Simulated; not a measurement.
**H_O in MgO (Fm-3m), charge 0**

Wanted: the geometry of H_O at charge 0 in MgO (Fm-3m), and the states that it brings. We take a cell of 54 host atoms with 1 O taken out and 1 H put in.

Main program and level: unnamed code; plane-wave PAW DFT, r2SCAN; relaxation and single points of a defect supercell.

## 1. The starting structure

The cell holds 54 atoms: 27 Mg, 26 O and 1 H. Its edges and angles: a = 8.919 Å, b = 8.919 Å, c = 8.919 Å, α = 60.0°, β = 60.0°, γ = 60.0°. It derives from MgO (space group Fm-3m). Nearest the centre at fractional (0.500, 0.500, 0.500): H28 at 0.00 Å, Mg51 at 2.10 Å, Mg47 at 2.10 Å, Mg35 at 2.10 Å, Mg45 at 2.10 Å, Mg29 at 2.10 Å, Mg33 at 2.10 Å, O26 at 2.97 Å.

As a file:

```xyz
54
Lattice="0.0000 6.3066 6.3066 6.3066 0.0000 6.3066 6.3066 6.3066 0.0000" Properties=species:S:1:pos:R:3 pbc="T T T"
Mg    0.0000    0.0000    0.0000
O     2.1022    2.1022    2.1022
Mg    2.1022    2.1022    0.0000
O     4.2044    4.2044    2.1022
Mg    4.2044    4.2044    0.0000
O     6.3066    6.3066    2.1022
Mg    2.1022    0.0000    2.1022
O     4.2044    2.1022    4.2044
Mg    4.2044    2.1022    2.1022
O     6.3066    4.2044    4.2044
Mg    6.3066    4.2044    2.1022
O     8.4088    6.3066    4.2044
Mg    4.2044    0.0000    4.2044
O     6.3066    2.1022    6.3066
Mg    6.3066    2.1022    4.2044
O     8.4088    4.2044    6.3066
Mg    8.4088    4.2044    4.2044
O    10.5110    6.3066    6.3066
Mg    0.0000    2.1022    2.1022
O     2.1022    4.2044    4.2044
Mg    2.1022    4.2044    2.1022
O     4.2044    6.3066    4.2044
Mg    4.2044    6.3066    2.1022
O     6.3066    8.4088    4.2044
Mg    2.1022    2.1022    4.2044
O     4.2044    4.2044    6.3066
Mg    4.2044    4.2044    4.2044
H     6.3066    6.3066    6.3066
Mg    6.3066    6.3066    4.2044
O     8.4088    8.4088    6.3066
Mg    4.2044    2.1022    6.3066
O     6.3066    4.2044    8.4088
Mg    6.3066    4.2044    6.3066
O     8.4088    6.3066    8.4088
Mg    8.4088    6.3066    6.3066
O    10.5110    8.4088    8.4088
Mg    0.0000    4.2044    4.2044
O     2.1022    6.3066    6.3066
Mg    2.1022    6.3066    4.2044
O     4.2044    8.4088    6.3066
Mg    4.2044    8.4088    4.2044
O     6.3066   10.5110    6.3066
Mg    2.1022    4.2044    6.3066
O     4.2044    6.3066    8.4088
Mg    4.2044    6.3066    6.3066
O     6.3066    8.4088    8.4088
Mg    6.3066    8.4088    6.3066
O     8.4088   10.5110    8.4088
Mg    4.2044    4.2044    8.4088
O     6.3066    6.3066   10.5110
Mg    6.3066    6.3066    8.4088
O     8.4088    8.4088   10.5110
Mg    8.4088    8.4088    8.4088
O    10.5110   10.5110   10.5110
```

Known beforehand: the electronic dielectric constant, 3.23, and the static one, 10.09, from a response run on this crystal (DFPT, PBEsol) at that run's own cell.

The cell's shortest repeat is 8.9 Å.

The total moment is held at 1 μB.

## 2. Geometry, r2SCAN

Random displacements of about 0.05 Å break the site symmetry at the start, so that the relaxation can reach a distorted minimum if there is one. Forces are taken at one point at (¼, ¼, ¼). The electron count is odd, so at least one spin is unpaired; this run locks the moment at 1 μB.

q0_M1.relax/input.yaml reads:

```yaml
crystal:
  lattice:
    - [0.0, 2.10219755, 2.10219755]
    - [2.10219755, 0.0, 2.10219755]
    - [2.10219755, 2.10219755, 0.0]
  atoms:
    - { symbol: Mg, position: [0.0, 0.0, 0.0] }
    - { symbol: O, position: [0.5, 0.5, 0.5] }
  supercell: [3, 3, 3]
  defects: [{ substitution: { at: 27, symbol: H } }]
basis:
  ecutwfc: 500
  xc_grid: 2
hamiltonian:
  xc: r2scan
kpoints:
  mp_grid: { grid: [1, 1, 1], shift: [0.25, 0.25, 0.25] }
magnetization:
  spin_polarized: true
  initial_magnetization: 1
  spin_locking: { lock_magnetization: hard }
scf:
  occupations: { method: fixed }
  max_iter: 60
output:
  forces: true
  charged_corrections: { epsilon: 3.23, static_epsilon: 10.09 }
relax:
  f_tol: 0.02
  max_steps: 80
  random_displacement: { amplitude: 0.05, seed: 9509 }
checkpoint:
  write: "../q0_M1.relax.run"
  compress: false
  write_wavefunctions: true
  write_every: 100000
```

Launch:

```
$ dft run input.yaml --threads 4 --pin off --max-ram 7536MiB --backend cpu --events-out ev --progress --plain --runs-dir out
```

Numbers of over 12 decimals in the logs are rounded to 6 here.

The program printed:

```text
[... repeated set-up lines and file paths are left out, and long positions are rounded to six places ...]
Warning: This run holds its total moment fixed (magnetization.spin_locking.lock_magnetization: hard) and mixes its density by anderson or broyden (scf.mixing.algorithm, typed or taken by auto). [...]
Engine: dft, aarch64-unknown-linux-gnu
Pseudopotentials: kind: paw
Pseudopotential: Mg, paw, valence charge 10, recommended cutoff 500 eV (meta_gga), Mg.paw
Pseudopotential: O, paw, valence charge 6, recommended cutoff 500 eV (meta_gga), O.paw
Pseudopotential: H, paw, valence charge 1, recommended cutoff 500 eV (meta_gga), H.paw
Functional definition: r2SCAN
  parameter k0 = 0.174
  parameter k1 = 0.065
  parameter a1 = 4.9479
  exchange = r2scan_x(k0 = k0, k1 = k1, a1 = a1)
  correlation = r2scan_c
Crystal: 54 atoms, lattice volume = 501.666 Å³
Basis set: ecut = 500 eV, 12675 PW (Γ), exchange–correlation on 144×144×144 points (8 copies of the dense FFT grid, shifted against one another)
Bands: 268, of which v1, the nominal top of the filled ones, is band 214 counted from 1 (213 counted from 0)
Symmetry: 1 space group operations
k-points: 1
Non-local potential: Mg, projectors of the file, l = 0: 3, l = 1: 2, l = 2: 1
Non-local potential: O, projectors of the file, l = 0: 2, l = 1: 2, l = 2: 1
Non-local potential: H, projectors of the file, l = 0: 2, l = 1: 1
PAW form: soft (Blöchl's): semilocal exchange-correlation on the pseudo side does not see the compensation charge
PAW frozen core: Mg, regenerated for the run's functional (the file was generated under x = pbe(κ = 0.804, μ = 0.219515), c = pbe(β = 0.066725))
PAW frozen core: O, regenerated for the run's functional (the file was generated under x = pbe(κ = 0.804, μ = 0.219515), c = pbe(β = 0.066725))
PAW one-centre angular grid: Mg, 302 points (default); XC on 224 Gauss nodes
PAW one-centre angular grid: O, 302 points (default); XC on 160 Gauss nodes
PAW one-centre angular grid: H, 302 points (default); XC on 160 Gauss nodes
Initial density: superposition of atomic densities (chi_scale 0.1, normalization cell, long waves kept (reshape's long-wave potential 0.31 eV rms))
Starting moments: Σ|m| = 1 μB on 54 of 54 sites
Initial wavefunctions: pseudopotential atomic-orbital guess
Functional: x = r2scan, c = r2scan; τ floored in thin density (d = 2e-4 eV/Å³)
SCF iter   1: F=—  HF=-66885.501251 eV  |F-HF|=—  |Δ(HF+E_count)|=         —  Δρ=4.16e-2 (↑3.82e-2 ↓4.16e-2)  dr2=1.79e1  dr2_τ=4.71e-1  dr2_m=5.64e-2  M=1.000 μB ∫|m|=1.002 μB  β_m=1.20  ethr=3.10e-3  ⟨swp⟩=4.0  Hψ=1504  notcnv=0  defer=102
preconditioner: auto → Resta (q_TF=auto, 2.656 Å⁻¹)  ε∞=3.0  [insulator: Δε(μ)=0.360 eV  Ē_g=16.923 eV  n_scr=168 (ndim 8)  ℏωp=24.1 eV  f_vac=0.000  ε∞_Penn≈3.0]
spin=Collinear: Resta preconditioning applied to the charge; magnetization (m = ρ↑ − ρ↓) channel mixes plain (no charge-response kernel on spin).
SCF iter   2: F=—  HF=-66890.811212 eV  |F-HF|=—  |Δ(HF+E_count)|=    5.31e0  Δρ=2.83e-2 (↑2.83e-2 ↓2.75e-2)  dr2=9.76e0  dr2_τ=9.23e-2  dr2_m=6.62e-3  M=1.000 μB ∫|m|=1.082 μB  β_m=1.20  ethr=3.10e-3  ⟨swp⟩=2.0  Hψ=738  notcnv=0  defer=102  κ⁻¹=1.0e0(r=1)
SCF iter   3: F=—  HF=-66893.349886 eV  |F-HF|=—  |Δ(HF+E_count)|=    2.54e0  Δρ=9.70e-3 (↑8.43e-3 ↓9.70e-3)  dr2=1.12e0  dr2_τ=6.92e-2  dr2_m=1.72e-2  M=1.000 μB ∫|m|=1.134 μB  β_m=1.20  ethr=2.29e-3  ⟨swp⟩=2.5  Hψ=882  notcnv=0  defer=103  κ⁻¹=1.1e-1(r=2)
SCF iter   4: F=—  HF=-66894.333544 eV  |F-HF|=—  |Δ(HF+E_count)|=   9.84e-1  Δρ=4.38e-3 (↑4.25e-3 ↓4.38e-3)  dr2=2.35e-1  dr2_τ=3.34e-3  dr2_m=6.71e-3  M=1.000 μB ∫|m|=1.082 μB  β_m=1.20  ethr=2.62e-4  ⟨swp⟩=3.5  Hψ=951  notcnv=0  defer=105  κ⁻¹=2.3e-2(r=3)
SCF iter   5: F=—  HF=-66894.354632 eV  |F-HF|=—  |Δ(HF+E_count)|=   2.11e-2  Δρ=3.15e-3 (↑3.15e-3 ↓3.06e-3)  dr2=1.62e-1  dr2_τ=1.95e-3  dr2_m=5.32e-4  M=1.000 μB ∫|m|=1.061 μB  β_m=1.20  ethr=5.50e-5  ⟨swp⟩=3.0  Hψ=602  notcnv=0  defer=105  κ⁻¹=1.9e-3(r=4)
SCF iter   6: F=—  HF=-66894.397208 eV  |F-HF|=—  |Δ(HF+E_count)|=   4.26e-2  Δρ=1.20e-3 (↑1.20e-3 ↓1.04e-3)  dr2=1.29e-2  dr2_τ=3.06e-4  dr2_m=1.75e-3  M=1.000 μB ∫|m|=1.049 μB  β_m=1.20  ethr=3.79e-5  ⟨swp⟩=3.0  Hψ=872  notcnv=0  defer=105  κ⁻¹=7.7e-4(r=5)
SCF iter   7: F=—  HF=-66894.411429 eV  |F-HF|=—  |Δ(HF+E_count)|=   1.42e-2  Δρ=8.56e-4 (↑8.56e-4 ↓5.23e-4)  dr2=1.07e-2  dr2_τ=8.59e-5  dr2_m=4.75e-4  M=1.000 μB ∫|m|=1.056 μB  β_m=1.20  ethr=3.02e-6  ⟨swp⟩=2.0  Hψ=735  notcnv=0  defer=105  κ⁻¹=2.2e-4(r=6)
SCF iter   8: F=—  HF=-66894.413698 eV  |F-HF|=—  |Δ(HF+E_count)|=   2.27e-3  Δρ=3.41e-4 (↑3.41e-4 ↓2.84e-4)  dr2=1.89e-3  dr2_τ=1.97e-5  dr2_m=5.10e-5  M=1.000 μB ∫|m|=1.061 μB  β_m=1.20  ethr=2.52e-6  ⟨swp⟩=3.0  Hψ=600  notcnv=0  defer=105  κ⁻¹=8.4e-5(r=7)
SCF iter   9: F=—  HF=-66894.415245 eV  |F-HF|=—  |Δ(HF+E_count)|=   1.55e-3  Δρ=1.57e-4 (↑1.57e-4 ↓1.52e-4)  dr2=1.98e-4  dr2_τ=6.76e-6  dr2_m=1.44e-6  M=1.000 μB ∫|m|=1.061 μB  β_m=1.20  ethr=4.42e-7  ⟨swp⟩=2.0  Hψ=649  notcnv=0  defer=105  κ⁻¹=1.2e-5(r=8)
SCF iter  10: F=—  HF=-66894.415566 eV  |F-HF|=—  |Δ(HF+E_count)|=   3.21e-4  Δρ=6.80e-5 (↑6.80e-5 ↓6.56e-5)  dr2=3.29e-5  dr2_τ=1.25e-6  dr2_m=5.47e-7  M=1.000 μB ∫|m|=1.061 μB  β_m=1.20  ethr=4.64e-8  ⟨swp⟩=2.0  Hψ=822  notcnv=0  defer=105  κ⁻¹=3.2e-6(r=8)
SCF iter  11: F=—  HF=-66894.415633 eV  |F-HF|=—  |Δ(HF+E_count)|=   6.71e-5  Δρ=2.19e-5 (↑2.19e-5 ↓2.10e-5)  dr2=7.08e-6  dr2_τ=1.08e-7  dr2_m=1.83e-7  M=1.000 μB ∫|m|=1.061 μB  β_m=1.20  ethr=2.34e-9  ⟨swp⟩=4.0  Hψ=1479  notcnv=0  κ⁻¹=2.8e-6(r=8)
SCF iter  12: F=-66894.415638 eV  HF=-66894.415637 eV  |F-HF|=8.81e-7  |Δ(HF+E_count)|=   4.60e-6  Δρ=1.09e-5 (↑1.09e-5 ↓1.08e-5)  dr2=1.99e-6  dr2_τ=2.38e-8  dr2_m=1.27e-8  M=1.000 μB ∫|m|=1.061 μB  ethr=1.66e-9  ⟨swp⟩=3.0  Hψ=1196  notcnv=0
SCF 1 converged in 12 iterations: F = -66894.415638 eV  dr2 = 1.99e-6
  greatest PAW one-centre occupation: 1.000 electrons in one spin orbital (limit 2), on the Mg atom at site 10 (counted from 0), in its partial waves of l = 0
relax step   1: F+E_penalty+E_count = -66894.41563811 eV  Δ(F+E_penalty+E_count) = +0.000e0 eV  max|allowed force component| = 1.361e0 eV/Å  Δτ_max = 0.0000 Å  (12 SCF iters, dr2 threshold 1.00e-5 eV, accepted)
[... the SCF cycles and remarks between the steps are left out from here to the last step ...]
relax step   2: F+E_penalty+E_count = -66895.27233686 eV  Δ(F+E_penalty+E_count) = -8.567e-1 eV  max|allowed force component| = 5.720e-1 eV/Å  Δτ_max = 0.0914 Å  (9 SCF iters, dr2 threshold 1.00e-4 eV, accepted)
[...]
relax step   6: F+E_penalty+E_count = -66895.74768899 eV  Δ(F+E_penalty+E_count) = -9.785e-3 eV  max|allowed force component| = 1.219e-1 eV/Å  Δτ_max = 0.1034 Å  (7 SCF iters, dr2 threshold 2.04e-5 eV, accepted)
relax step   7: F+E_penalty+E_count = -66895.75820865 eV  Δ(F+E_penalty+E_count) = -1.052e-2 eV  max|allowed force component| = 2.787e-2 eV/Å  Δτ_max = 0.0282 Å  (7 SCF iters, dr2 threshold 3.31e-6 eV, accepted)
relax step   8: F+E_penalty+E_count = -66895.75844093 eV  Δ(F+E_penalty+E_count) = -2.323e-4 eV  max|allowed force component| = 2.586e-2 eV/Å  Δτ_max = 0.0055 Å  (8 SCF iters, accepted)
SCF iter   1: F=—  HF=-66895.757874 eV  |F-HF|=—  |Δ(HF+E_count)|=         —  Δρ=1.11e-4 (↑1.11e-4 ↓1.09e-4)  dr2=1.49e-4  dr2_τ=1.57e-4  dr2_m=2.36e-6  M=1.000 μB ∫|m|=1.073 μB  β_m=1.20  ethr=3.34e-7  ⟨swp⟩=5.0  Hψ=1058  notcnv=0  defer=105
SCF iter   2: F=—  HF=-66895.757934 eV  |F-HF|=—  |Δ(HF+E_count)|=   5.98e-5  Δρ=8.04e-5 (↑8.04e-5 ↓7.85e-5)  dr2=8.14e-5  dr2_τ=1.10e-6  dr2_m=1.19e-7  M=1.000 μB ∫|m|=1.073 μB  β_m=1.20  ethr=3.49e-8  ⟨swp⟩=2.0  Hψ=980  notcnv=0  defer=105  κ⁻¹=1.0e0(r=1)
SCF iter   3: F=—  HF=-66895.758502 eV  |F-HF|=—  |Δ(HF+E_count)|=   5.68e-4  Δρ=3.83e-5 (↑3.61e-5 ↓3.83e-5)  dr2=1.78e-5  dr2_τ=2.56e-7  dr2_m=5.97e-8  M=1.000 μB ∫|m|=1.073 μB  β_m=1.20  ethr=1.91e-8  ⟨swp⟩=2.0  Hψ=842  notcnv=0  defer=101  κ⁻¹=1.4e-1(r=2)
SCF iter   4: F=—  HF=-66895.758506 eV  |F-HF|=—  |Δ(HF+E_count)|=   4.42e-6  Δρ=1.04e-5 (↑8.50e-6 ↓1.04e-5)  dr2=1.55e-6  dr2_τ=1.34e-8  dr2_m=2.64e-8  M=1.000 μB ∫|m|=1.073 μB  β_m=1.20  ethr=4.16e-9  ⟨swp⟩=2.0  Hψ=848  notcnv=0  defer=101  κ⁻¹=4.9e-3(r=3)
SCF iter   5: F=—  HF=-66895.758507 eV  |F-HF|=—  |Δ(HF+E_count)|=   8.09e-7  Δρ=4.71e-6 (↑4.71e-6 ↓3.94e-6)  dr2=3.04e-7  dr2_τ=2.08e-9  dr2_m=7.01e-9  M=1.000 μB ∫|m|=1.073 μB  β_m=1.20  ethr=3.62e-10  ⟨swp⟩=2.5  Hψ=840  notcnv=0  defer=101  κ⁻¹=1.1e-3(r=4)
SCF iter   6: F=—  HF=-66895.758507 eV  |F-HF|=—  |Δ(HF+E_count)|=   1.14e-7  Δρ=2.50e-6 (↑2.04e-6 ↓2.50e-6)  dr2=7.30e-8  dr2_τ=6.64e-10  dr2_m=1.96e-9  M=1.000 μB ∫|m|=1.073 μB  β_m=1.20  ethr=2.34e-11  ⟨swp⟩=4.0  Hψ=1465  notcnv=0  κ⁻¹=3.4e-4(r=5)
SCF iter   7: F=-66895.758507 eV  HF=-66895.758507 eV  |F-HF|=4.02e-9  |Δ(HF+E_count)|=   3.15e-8  Δρ=1.04e-6 (↑1.04e-6 ↓8.73e-7)  dr2=1.01e-8  dr2_τ=1.76e-10  dr2_m=1.89e-10  M=1.000 μB ∫|m|=1.073 μB  ethr=1.71e-11  ⟨swp⟩=3.5  Hψ=1377  notcnv=0
SCF 9 converged in 7 iterations: F = -66895.758507 eV  dr2 = 1.01e-8
relax step   9: F+E_penalty+E_count = -66895.75850729 eV  Δ(F+E_penalty+E_count) = -6.636e-5 eV  max|allowed force component| = 8.961e-3 eV/Å  Δτ_max = 0.0034 Å  (7 SCF iters, accepted)
NSCF: frozen V_eff on 1 k-points
the band table was solved once a step of the walk had ended and its energy, with any forces and stress, was formed, with the checks that follow a solve (2196 applications of the Hamiltonian). They found nothing against the state; [...]
iter 1 solved again at ethr=2.34e-12 eV; its pass at ethr=3.10e-3 eV (dr2=1.00e-8 eV) is discarded
SCF iter   1: F=—  HF=-66895.758507 eV  |F-HF|=—  |Δ(HF+E_count)|=         —  Δρ=1.04e-6 (↑1.04e-6 ↓8.73e-7)  dr2=1.01e-8  dr2_τ=1.76e-10  dr2_m=1.89e-10  M=1.000 μB ∫|m|=1.073 μB  β_m=1.20  ethr=2.34e-12  ⟨swp⟩=2.0  Hψ=1581  notcnv=0
SCF iter   2: F=-66895.758507 eV  HF=-66895.758507 eV  |F-HF|=2.23e-9  |Δ(HF+E_count)|=   3.17e-9  Δρ=7.00e-7 (↑6.73e-7 ↓7.00e-7)  dr2=5.81e-9  dr2_τ=9.04e-11  dr2_m=1.28e-11  M=1.000 μB ∫|m|=1.073 μB  ethr=2.34e-12  ⟨swp⟩=2.5  Hψ=966  notcnv=0
SCF 10 converged in 2 iterations: F = -66895.758507 eV  dr2 = 5.81e-9
NSCF: frozen V_eff on 1 k-points
the band table was solved once a step of the walk had ended and its energy, with any forces and stress, was formed, with the checks that follow a solve (1557 applications of the Hamiltonian). They found nothing against the state; [...]
SCF converged after 2 iterations
Stability not checked: this state was not tested for a lower state beside it, because the mixer in use, unlike msr1, does not test its closes by its own steps (another_mixer; see scf.mixing.algorithm and scf.lower_state_search)
Magnetization: 1.0000 μB (214.0000 up, 213.0000 down)
Absolute magnetization: 1.0728 μB (∫|ρ↑−ρ↓|, with the PAW one-centre terms)
Spin contamination: 0.0049 ħ² per cell (⟨S²⟩ above its minimum at these occupations)
Per-site moments (μB) at R_I (Å): [(0.000497262, 0.863882), (0.00101372, 0.865779), (0.000573648, 0.862587), [... 51 left out ...]
Free energy (F): -66895.758507 eV
Harris-Foulkes:  -66895.758507 eV  (|F-HF|=2.23e-9)
Internal energy: -66895.758507 eV  (E = F + TS)
E sigma→0 (E₀):  -66895.758507 eV
Fermi energy:    12.730947 (↑ 12.730947, ↓ 7.591402) eV
--- Per-component energies (eV) ---
  E_band       = -8445.255351
  E_kinetic    = 6775.277720
  E_local      = -43535.275666  (includes V_loc(G=0)·N_el)
  E_nonlocal   = 3804.359697
  E_hartree    = 15149.794108
  E_xc         = -2724.803012
  E_vxc        = -3932.022102  (∫ρ·V_xc dr)
  E_paw        = -12152.513864  (= ΣΔE_a)
  E_vpaw       = -2111.041735  (= ΣTr[D̂ρ^β])
  E_aug_tail   = 0.026401  (compensation charges beyond the density's cutoff)
  E_vtau       = 253.832254  (kinetic-family band-sum trace: ∫τ·v_τ [+ j·A + Jᵃ·Aᵃ] dr)
  E_ewald      = -34211.085806
  E_core_change = -1.538084  (= ΣΔE_core)
  E_smearing   = -0.000000  (= −TS)
  E_closure    = -0.000000  (closes the sum)
  Σ components = -66895.758507   (vs F -66895.758507, Δ=0.00e0)
--- Forces (eV/Å), atoms counted from 1 ---
  atom   1  Mg    -0.00196037    -0.00137957    -0.00074210
  atom   2  O     -0.00132472     0.00024645    -0.00059113
  [... 9 atoms left out ...]
  atom  12  O     -0.00475355     0.00180671     0.00457480
  [... 15 atoms left out ...]
  atom  28  H      0.00184665    -0.00065571     0.00422287
  atom  29  Mg    -0.00380164    -0.00158768     0.00370803
  atom  30  O      0.00098466     0.00239579    -0.00452110
  [... 1 atom left out ...]
  atom  32  O     -0.00368900     0.00444060    -0.00345225
  atom  33  Mg    -0.00169329     0.00371893    -0.00417611
  [... 1 atom left out ...]
  atom  35  Mg    -0.00088730     0.00429585     0.00829403
  [... 9 atoms left out ...]
  atom  45  Mg     0.00268055     0.00091372    -0.00368462
  [... 1 atom left out ...]
  atom  47  Mg     0.00271619    -0.00040777     0.00621666
  [... 3 atoms left out ...]
  atom  51  Mg     0.00797894     0.00751612    -0.00010263
  [... 3 atoms left out ...]
  max |Σ_I F_I| component: 2.66e-2 eV/Å
--- Band table (eV) ---
  k-point 0 ↑: bands = ["-67.3128", "-67.3108", "-67.3107", "-67.3104", [... 260 left out ...] "21.3313", "21.3625", "21.3626", "21.4492"]
  k-point 0 ↓: bands = ["-67.3121", "-67.3103", "-67.3100", "-67.3098", [... 260 left out ...] "21.3897", "21.3898", "21.3995", "21.4808"]
--- Relaxed structure (9 steps of the walk, 9 accepted, 0 SCFs on fresh bases) ---
  F+E_penalty+E_count = -66895.75850729 eV   max|allowed force component| = 8.961e-3 eV/Å
  atoms:
    - { symbol: Mg, position: [-0.001434, 0.000241, 0.000405] }
    - { symbol: O, position: [0.164820, 0.166519, 0.166617] }
    [... 9 atoms left out ...]
    - { symbol: O, position: [0.167922, 0.500297, 0.830973] }
    [... 15 atoms left out ...]
    - { symbol: H, position: [0.525552, 0.527152, 0.527601] }
    - { symbol: Mg, position: [0.328165, 0.329875, 0.665292] }
    - { symbol: O, position: [0.498291, 0.499997, 0.837525] }
    [... 1 atom left out ...]
    - { symbol: O, position: [0.498597, 0.830887, 0.169742] }
    - { symbol: Mg, position: [0.328175, 0.665206, 0.329953] }
    [... 1 atom left out ...]
    - { symbol: Mg, position: [0.330808, 0.671646, 0.671821] }
    [... 9 atoms left out ...]
    - { symbol: Mg, position: [0.663457, 0.329910, 0.329981] }
    [... 1 atom left out ...]
    - { symbol: Mg, position: [0.669943, 0.332512, 0.671847] }
    [... 3 atoms left out ...]
    - { symbol: Mg, position: [0.669903, 0.671633, 0.332687] }
    [... 3 atoms left out ...]
```

Wall time 4.2 min (4 threads of Arm Neoverse V1, shared host); peak memory 2.4 GiB.

Step by step:

```
step  energy less that of the first step (eV)  largest force component (eV/Å)
   1                                   0.0000                          1.3612
   2                                  -0.8567                          0.5720
   3                                  -1.1477                          0.3565
   4                                  -1.3052                          0.1971
   5                                  -1.3223                          0.2585
   6                                  -1.3321                          0.1219
   7                                  -1.3426                          0.0279
   8                                  -1.3428                          0.0259
   9                                  -1.3429                          0.0090
```

The atoms that moved most (Å, from the sites as typed, ahead of the random displacement, the mean shift of all atoms taken out):

```
atom      dx      dy      dz  length
 H28   0.337   0.338   0.336   0.584
Mg33  -0.039  -0.051  -0.038   0.075
Mg29  -0.039  -0.039  -0.051   0.075
Mg45  -0.051  -0.039  -0.038   0.075
 O10  -0.003  -0.049  -0.048   0.069
 O26  -0.048  -0.049  -0.003   0.069
 O22  -0.048  -0.003  -0.048   0.069
Mg47   0.019   0.056   0.019   0.062
```

The largest force component ends at 0.0090 eV/Å, within the tolerance of 0.02 eV/Å. The energy fell by 1.34 eV, counted from the randomly displaced start.

Neighbours of H28 at the end:

```
atom  distance (Å)
Mg47         1.875
Mg35         1.875
Mg51         1.876
 O30         2.545
Mg29         2.545
 O46         2.546
Mg45         2.546
 O34         2.546
Mg33         2.547
```

(Part 1 of 2 ends here.)

[Logs are printed without paths, hosts, clocks, repeated set-up lines and the standing remarks that a program may print on its own settings, such as how far it seeks lower states.]

[Hosts, paths, dates, database ids (printed as entryN), source tags and the programs' standing remarks are cut or masked in the printed files.]

[A defect's name tells the site on which it was built; relaxed atoms can leave that site.]

[For some hosts the program warned that the k-mesh of the response run may be too coarse for force constants and the static dielectric constant; such warnings are not shown here.]
